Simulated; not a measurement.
Computed results, one entry a study.

```
! title: Pd (fcc) as a reference phase
! method: plane-wave PAW DFT, LDA; relaxation of a reference phase for chemical potentials; PAW set soft_1
! program: unnamed code
! settings: cutoff 420 eV, 17×17×17 k-mesh, smearing width 0.05 eV, PAW set soft 1
! cost: 1 run, 7.8 s in all on 2 threads of Arm Neoverse V2, shared host (the runs of this entry)
! volume per atom, start and end: 14.71 and 14.15 Å³
! cell vectors at the end, lengths: 2.715, 2.715, 2.715 Å
CELL_PARAMETERS angstrom
0.00000 1.91958 1.91958
1.91958 0.00000 1.91958
1.91958 1.91958 0.00000
ATOMIC_POSITIONS crystal
Pd 0.00000 0.00000 0.00000
```

[Logs are printed without paths, hosts, clocks, repeated set-up lines and the standing remarks that a program may print on its own settings, such as how far it seeks lower states.]

[Hosts, paths, dates, database ids (printed as entryN), source tags and the programs' standing remarks are cut or masked in the printed files.]
